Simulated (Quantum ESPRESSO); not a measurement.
# Angle-resolved view of monolayer GeS, part 2 of 7

How far below the vacuum do the levels of monolayer GeS lie, and where along the normal do they sit?

Quantum ESPRESSO 7.5; DFT, PBEsol, plane waves, ultrasoft GBRV pseudopotentials, scalar-relativistic (the session's first sound run).

So far: Set-up; Projected DOS and spectra.

## Step 3: Relaxation

System of this step: GeS. The cell holds 4 atoms: 2 Ge and 2 S. Its edges and angles: a = 3.646 Å, b = 4.299 Å, c = 17.681 Å, α = 90.0°, β = 90.0°, γ = 90.0°. It derives from GeS. How the cell was made: sheets cut from a layered crystal; 1 sheet. Regions: L1, 2 atoms (1 S and 1 Ge); L2, 2 atoms (1 Ge and 1 S). Vacuum lies along c.

Levels and vacuum steps follow bond lengths, so the atoms are relaxed first. A dispersion term is on.

Contents of relax.in:

```
&control
  calculation = 'relax'
  prefix = 'pes'
  outdir = './tmp'
  pseudo_dir = './pp'
  tprnfor = .true.
  nstep = 45
  forc_conv_thr = 0.00117
/
&system
  ibrav = 0
  nat = 4
  ntyp = 2
  ecutwfc = 40.0
  ecutrho = 200.0
  occupations = 'smearing'
  nbnd = 28
  smearing = 'fd'
  degauss = 0.00147
  vdw_corr = 'dft-d3'
  dftd3_version = 4
/
&electrons
  conv_thr = 2.4e-08
  mixing_beta = 0.3
  electron_maxstep = 120
  mixing_mode = 'local-TF'
/
&ions
/
ATOMIC_SPECIES
Ge 72.6300 ge_pbesol_v1.4.uspp.F.UPF
S 32.0600 s_pbesol_v1.4.uspp.F.UPF
CELL_PARAMETERS angstrom
 3.646000000 0.000000000 0.000000000
 0.000000000 4.299000000 0.000000000
 0.000000000 0.000000000 17.681039800
ATOMIC_POSITIONS crystal
Ge 0.750000000 0.627700000 0.575816802
S 0.250000000 0.997700000 0.558981797
S 0.750000000 0.497700000 0.441018203
Ge 0.250000000 0.127700000 0.424183198
K_POINTS automatic
6 6 1 0 0 0
```

Command:

```bash
> OMP_NUM_THREADS=1 mpirun -n 4 pw.x -nk 4 -in relax.in > relax.out
```

What it wrote:

```text
[banner, memory and clock lines left out]
Program PWSCF v.7.5 starts

          URL

     Message from routine setup:
     using ibrav=0 with symmetry is DISCOURAGED, use correct ibrav instead

     G-vector sticks info

     bravais-lattice index     =            0
     lattice parameter (alat)  =       6.8899  a.u.
     unit-cell volume          =    1870.2020 (a.u.)^3
     number of atoms/cell      =            4
     number of atomic types    =            2
     number of electrons       =        40.00
     number of Kohn-Sham states=           28
     kinetic-energy cutoff     =      40.0000  Ry
     charge density cutoff     =     200.0000  Ry
     scf convergence threshold =      2.4E-08
     mixing beta               =       0.3000
     number of iterations used =            8  local-TF  mixing
     energy convergence thresh.=      1.0E-04
     force convergence thresh. =      1.2E-03
     Exchange-correlation= SLA  PW   PSX  PSC
                           (   1   4  10   8   0   0   0)
     nstep                     =           45

     celldm(1)=   6.889941  celldm(2)=   0.000000  celldm(3)=   0.000000
     celldm(4)=   0.000000  celldm(5)=   0.000000  celldm(6)=   0.000000

     crystal axes: (cart. coord. in units of alat)
               a(1) = (   1.000000   0.000000   0.000000 )
               a(2) = (   0.000000   1.179100   0.000000 )
               a(3) = (   0.000000   0.000000   4.849435 )

     reciprocal axes: (cart. coord. in units 2 pi/alat)
               b(1) = (  1.000000  0.000000  0.000000 )
               b(2) = (  0.000000  0.848104  0.000000 )
               b(3) = (  0.000000  0.000000  0.206210 )

     PseudoPot. # 1 for Ge read from file:
     ./pp/ge_pbesol_v1.4.uspp.F.UPF
     Pseudo is Ultrasoft + core correction, Zval = 14.0
     Generated by new atomic code, or converted to UPF format
     Using radial grid of  873 points,  6 beta functions with:
                l(1) =   0
                l(2) =   0
                l(3) =   1
                l(4) =   1
                l(5) =   2
                l(6) =   2
     Q(r) pseudized with  8 coefficients,  rinner =    1.400   1.400   1.400
                                                       1.400   1.400

     PseudoPot. # 2 for S  read from file:
     ./pp/s_pbesol_v1.4.uspp.F.UPF
     Pseudo is Ultrasoft + core correction, Zval =  6.0
     Generated by new atomic code, or converted to UPF format
     Using radial grid of  907 points,  6 beta functions with:
                l(1) =   0
                l(2) =   0
                l(3) =   1
                l(4) =   1
                l(5) =   2
                l(6) =   2
     Q(r) pseudized with  8 coefficients,  rinner =    1.300   1.300   1.300
                                                       1.300   1.300

     atomic species   valence    mass     pseudopotential
     Ge               14.00    72.63000     Ge( 1.00)
     S                 6.00    32.06000     S ( 1.00)

      4 Sym. Ops. (no inversion) found ( 3 have fractional translation)

   Cartesian axes

     site n.     atom                  positions (alat units)
         1        Ge     tau(   1) = (   0.7500000   0.7401213   2.7923861  )
         2        S      tau(   2) = (   0.2500000   1.1763885   2.7107459  )
         3        S      tau(   3) = (   0.7500000   0.5868383   2.1386891  )
         4        Ge     tau(   4) = (   0.2500000   0.1505711   2.0570488  )

     DFT-D3 Dispersion Correction (3-body terms):
       Reference C6 values for interpolation:

         atom   Coordination number   C6
         S          0.000           268.01
         S          0.995           261.99
         S          1.990           251.62
         Ge         0.000           727.09
         Ge         0.943           633.70
         Ge         1.945           573.31
         Ge         2.919           459.90
         Ge         3.897           360.58

       Values used:

         atom   Coordination number  R0_AB[au]  C6      C8
         Ge         3.118            3.649    450.42  41484.93
         S          3.109            3.128    251.62  12327.26
         S          3.109            3.128    251.62  12327.26
         Ge         3.118            3.649    450.42  41484.93

         Molecular C6 ( Ry / a.u.^6 ) =      5483.01

     number of k points=    16  Fermi-Dirac smearing, width (Ry)=  0.0015
                       cart. coord. in units 2pi/alat
        k(    1) = (   0.0000000   0.0000000   0.0000000), wk =   0.0555556
        k(    2) = (   0.0000000   0.1413507   0.0000000), wk =   0.1111111
        k(    3) = (   0.0000000   0.2827014   0.0000000), wk =   0.1111111
        k(    4) = (   0.0000000  -0.4240521   0.0000000), wk =   0.0555556
        k(    5) = (   0.1666667   0.0000000   0.0000000), wk =   0.1111111
        k(    6) = (   0.1666667   0.1413507   0.0000000), wk =   0.2222222
        k(    7) = (   0.1666667   0.2827014   0.0000000), wk =   0.2222222
        k(    8) = (   0.1666667  -0.4240521   0.0000000), wk =   0.1111111
        k(    9) = (   0.3333333   0.0000000   0.0000000), wk =   0.1111111
        k(   10) = (   0.3333333   0.1413507   0.0000000), wk =   0.2222222
        k(   11) = (   0.3333333   0.2827014   0.0000000), wk =   0.2222222
        k(   12) = (   0.3333333  -0.4240521   0.0000000), wk =   0.1111111
        k(   13) = (  -0.5000000   0.0000000   0.0000000), wk =   0.0555556
        k(   14) = (  -0.5000000   0.1413507   0.0000000), wk =   0.1111111
        k(   15) = (  -0.5000000   0.2827014   0.0000000), wk =   0.1111111
        k(   16) = (  -0.5000000  -0.4240521   0.0000000), wk =   0.0555556

     Dense  grid:    89241 G-vectors     FFT dimensions: (  32,  40, 160)

     Smooth grid:    63929 G-vectors     FFT dimensions: (  30,  36, 135)

     Initial potential from superposition of free atoms

     starting charge      39.9983, renormalised to      40.0000

     negative rho (up, down):  2.335E-04 0.000E+00
     Starting wfcs are   26 randomized atomic wfcs +    2 random wfcs

     per-process dynamical memory:    80.2 Mb

     Self-consistent Calculation

     iteration #  1     ecut=    40.00 Ry     beta= 0.30
     Davidson diagonalization with overlap
     ethr =  1.00E-02,  avg # of iterations =  5.8

     Threshold (ethr) on eigenvalues was too large:
     Diagonalizing with lowered threshold

     Davidson diagonalization with overlap
     ethr =  3.14E-04,  avg # of iterations =  3.2

     negative rho (up, down):  7.181E-07 0.000E+00

     total energy              =    -474.52767709 Ry
     estimated scf accuracy    <       0.12450109 Ry

[...]
S                0.2500000000        1.0025753732        0.5590346945
S                0.7500000000        0.5025753732        0.4409653055
Ge               0.2500000000        0.1228246268        0.4274898196

     XML data file
     NEW-OLD atomic charge density approx. for the potential

[...]
per-process dynamical memory:    84.2 Mb

     Self-consistent Calculation

[...]
Threshold (ethr) on eigenvalues was too large:
     Diagonalizing with lowered threshold

[...]
End of self-consistent calculation

[...]
k = 0.0000-0.4241 0.0000 (  7988 PWs)   bands (ev):

[...]
k = 0.1667-0.4241 0.0000 (  8000 PWs)   bands (ev):

[...]
k = 0.3333-0.4241 0.0000 (  7998 PWs)   bands (ev):

[...]
k =-0.5000 0.0000 0.0000 (  7974 PWs)   bands (ev):

[...]
k =-0.5000 0.1414 0.0000 (  8012 PWs)   bands (ev):

[...]
k =-0.5000 0.2827 0.0000 (  8014 PWs)   bands (ev):

[...]
k =-0.5000-0.4241 0.0000 (  8028 PWs)   bands (ev):

[...]
the Fermi energy is    -0.7562 ev

!    total energy              =    -474.51341640 Ry
[...]
smearing contrib. (-TS)   =      -0.00000000 Ry
     internal energy E=F+TS    =    -474.51341640 Ry

     The total energy is F=E-TS. E is the sum of the following terms:
     one-electron contribution =   -1391.41391398 Ry
     hartree contribution      =     714.82659821 Ry
     xc contribution           =    -131.77928653 Ry
     ewald contribution        =     333.90137384 Ry
     DFT-D3 Dispersion         =      -0.04818795 Ry

     convergence has been achieved in   9 iterations

[...]
Forces acting on atoms (cartesian axes, Ry/au):

     atom    1 type  1   force =    -0.00000000    0.00002062   -0.00118336
     atom    2 type  2   force =     0.00000000   -0.00002062    0.00250596
     atom    3 type  2   force =    -0.00000000   -0.00002062   -0.00250596
     atom    4 type  1   force =     0.00000000    0.00002062    0.00118336

     Total force =     0.003919     Total SCF correction =     0.000009
     Energy error            =      1.1E-04 Ry
     Gradient error          =      2.5E-03 Ry/Bohr

     number of scf cycles    =  10
     number of bfgs steps    =   9

     energy             old  =    -474.5133100188 Ry
     energy             new  =    -474.5134163985 Ry

     CASE: energy            _new < energy            _old

     new trust radius        =       0.0222721391 bohr
     new conv_thr            =       0.0000000003 Ry

ATOMIC_POSITIONS (crystal)
Ge               0.7500000000        0.6221021317        0.5720092135
S                0.2500000000        1.0032978683        0.5596777151
S                0.7500000000        0.5032978683        0.4403222849
Ge               0.2500000000        0.1221021317        0.4279907865

     XML data file
     NEW-OLD atomic charge density approx. for the potential

[...]
per-process dynamical memory:    84.2 Mb

     Self-consistent Calculation

[...]
Threshold (ethr) on eigenvalues was too large:
     Diagonalizing with lowered threshold

[...]
total energy              =    -474.51354423 Ry
     estimated scf accuracy    <       0.00002698 Ry

     iteration #  2     ecut=    40.00 Ry     beta= 0.30
     Davidson diagonalization with overlap
     ethr =  6.75E-08,  avg # of iterations =  1.0

     negative rho (up, down):  1.115E-04 0.000E+00

     total energy              =    -474.51354004 Ry
     estimated scf accuracy    <       0.00001605 Ry

     iteration #  3     ecut=    40.00 Ry     beta= 0.30
     Davidson diagonalization with overlap
     ethr =  4.01E-08,  avg # of iterations =  1.9

     negative rho (up, down):  9.543E-05 0.000E+00

     total energy              =    -474.51354124 Ry
     estimated scf accuracy    <       0.00000026 Ry

     iteration #  4     ecut=    40.00 Ry     beta= 0.30
     Davidson diagonalization with overlap
     ethr =  6.38E-10,  avg # of iterations =  3.6

     negative rho (up, down):  8.157E-05 0.000E+00

     total energy              =    -474.51354129 Ry
     estimated scf accuracy    <       0.00000012 Ry

     iteration #  5     ecut=    40.00 Ry     beta= 0.30
     Davidson diagonalization with overlap
     ethr =  2.88E-10,  avg # of iterations =  1.2

     negative rho (up, down):  7.585E-05 0.000E+00

     total energy              =    -474.51354130 Ry
     estimated scf accuracy    <       0.00000003 Ry

     iteration #  6     ecut=    40.00 Ry     beta= 0.30
     Davidson diagonalization with overlap
     ethr =  7.01E-11,  avg # of iterations =  2.0

     negative rho (up, down):  7.193E-05 0.000E+00

     total energy              =    -474.51354130 Ry
     estimated scf accuracy    <          4.8E-09 Ry

     iteration #  7     ecut=    40.00 Ry     beta= 0.30
     Davidson diagonalization with overlap
     ethr =  1.21E-11,  avg # of iterations =  2.2

     negative rho (up, down):  6.977E-05 0.000E+00

     total energy              =    -474.51354130 Ry
     estimated scf accuracy    <          1.4E-09 Ry

     iteration #  8     ecut=    40.00 Ry     beta= 0.30
     Davidson diagonalization with overlap
     ethr =  3.57E-12,  avg # of iterations =  2.0

     negative rho (up, down):  6.514E-05 0.000E+00

     total energy              =    -474.51354130 Ry
     estimated scf accuracy    <          8.7E-10 Ry

     iteration #  9     ecut=    40.00 Ry     beta= 0.30
     Davidson diagonalization with overlap
     ethr =  2.18E-12,  avg # of iterations =  2.0

     negative rho (up, down):  6.357E-05 0.000E+00

     End of self-consistent calculation

[...]
k = 0.0000 0.1414 0.0000 (  7957 PWs)   bands (ev):

[...]
k = 0.0000 0.2827 0.0000 (  7952 PWs)   bands (ev):

[...]
k = 0.0000-0.4241 0.0000 (  7988 PWs)   bands (ev):

[...]
k = 0.1667 0.0000 0.0000 (  7984 PWs)   bands (ev):

[...]
k = 0.1667 0.1414 0.0000 (  7980 PWs)   bands (ev):

[...]
3.4685   3.5988   4.2205   4.2701

          k = 0.1667 0.2827 0.0000 (  7981 PWs)   bands (ev):

[...]
3.4590   3.6776   4.4054   4.7807

          k = 0.1667-0.4241 0.0000 (  8000 PWs)   bands (ev):

[...]
3.2979   3.2979   5.2215   5.2215

          k = 0.3333 0.0000 0.0000 (  8014 PWs)   bands (ev):

[...]
2.6682   3.6573   4.4997   4.9177

          k = 0.3333 0.1414 0.0000 (  8001 PWs)   bands (ev):

[...]
3.6120   3.9155   4.6730   4.8429

          k = 0.3333 0.2827 0.0000 (  8002 PWs)   bands (ev):

[...]
-25.4541 -25.4524 -14.3923 -13.7107  -9.3282  -8.5026  -6.3110  -5.2770
    -4.6632  -3.6869  -3.0117  -2.1185   1.1674   2.1867   2.7118   3.1353
     3.7932   4.4308   5.2176   5.2691

          k = 0.3333-0.4241 0.0000 (  7998 PWs)   bands (ev):

   -25.5228 -25.5228 -25.5076 -25.5076 -25.4812 -25.4812 -25.4708 -25.4708
   -25.4532 -25.4532 -14.0084 -14.0084  -8.9402  -8.9402  -6.0581  -6.0581
    -4.3034  -4.3034  -2.6805  -2.6805   2.1878   2.1878   3.0913   3.0913
     4.6844   4.6844   5.2605   5.2605

          k =-0.5000 0.0000 0.0000 (  7974 PWs)   bands (ev):

   -25.5227 -25.5227 -25.5048 -25.5048 -25.4825 -25.4825 -25.4724 -25.4724
   -25.4522 -25.4522 -14.0164 -14.0164  -9.3715  -9.3715  -4.6236  -4.6236
    -3.6454  -3.6454  -2.3978  -2.3978   0.4780   0.4780   1.2857   1.2857
     2.5170   2.5170   5.5522   5.5522

          k =-0.5000 0.1414 0.0000 (  8012 PWs)   bands (ev):

   -25.5233 -25.5233 -25.5048 -25.5048 -25.4822 -25.4822 -
```

Elapsed: 3.3 min, on 4 MPI ranks of Intel Xeon Platinum 8375C at 2.90GHz (Ice Lake), shared host; 13 min of CPU time.

The steps of the relaxation:

```csv
step,energy less that of the first step (eV),largest force (eV/Å)
1,0.0000,0.3734
2,-0.0075,0.3239
3,-0.0140,0.2624
4,-0.0207,0.1677
5,-0.0242,0.1132
6,-0.0247,0.1028
7,-0.0252,0.0954
8,-0.0260,0.0877
9,-0.0271,0.0779
10,-0.0286,0.0644
11,-0.0303,0.0452
12,-0.0317,0.0277
13,-0.0319,0.0237
```

The atoms that moved most (Å):

```csv
atom,dx,dy,dz,length
Ge1,0.000,-0.030,-0.088,0.093
Ge4,0.000,-0.030,0.088,0.093
S2,0.000,0.030,0.039,0.049
S3,0.000,0.030,-0.039,0.049
```

Final coordinates:

```xyz
4
Lattice="3.6460 0.0000 0.0000 0.0000 4.2990 0.0000 0.0000 0.0000 17.6810" Properties=species:S:1:pos:R:3
Ge    2.7345    2.6682   10.0926
S     0.9115    4.3194    9.9220
S     2.7345    2.1699    7.7590
Ge    0.9115    0.5187    7.5885
```

A gap read on the k-mesh alone can miss the band edges.

Numbers from this step:

```yaml
free_energy: -6456.0873 eV
fermi_energy: -0.9328 eV
gap_on_the_k_mesh: 1.601 eV
```

The relaxation ends 8.0 meV an atom lower, with a largest force of 0.024 eV/Å.

(Part 2 of 7 ends here.)

[Logs are printed without paths, hosts, clocks, repeated set-up lines and the standing remarks that a program may print on its own settings, such as how far it seeks lower states.]

[Hosts, paths, dates, database ids (printed as entryN), source tags and the programs' standing remarks are cut or masked in the printed files.]

[Maps of the electrostatic potential energy from the unnamed code leave out the sawtooth potential of an applied field or a dipole correction, so their vacuum need not be flat; work functions include it.]
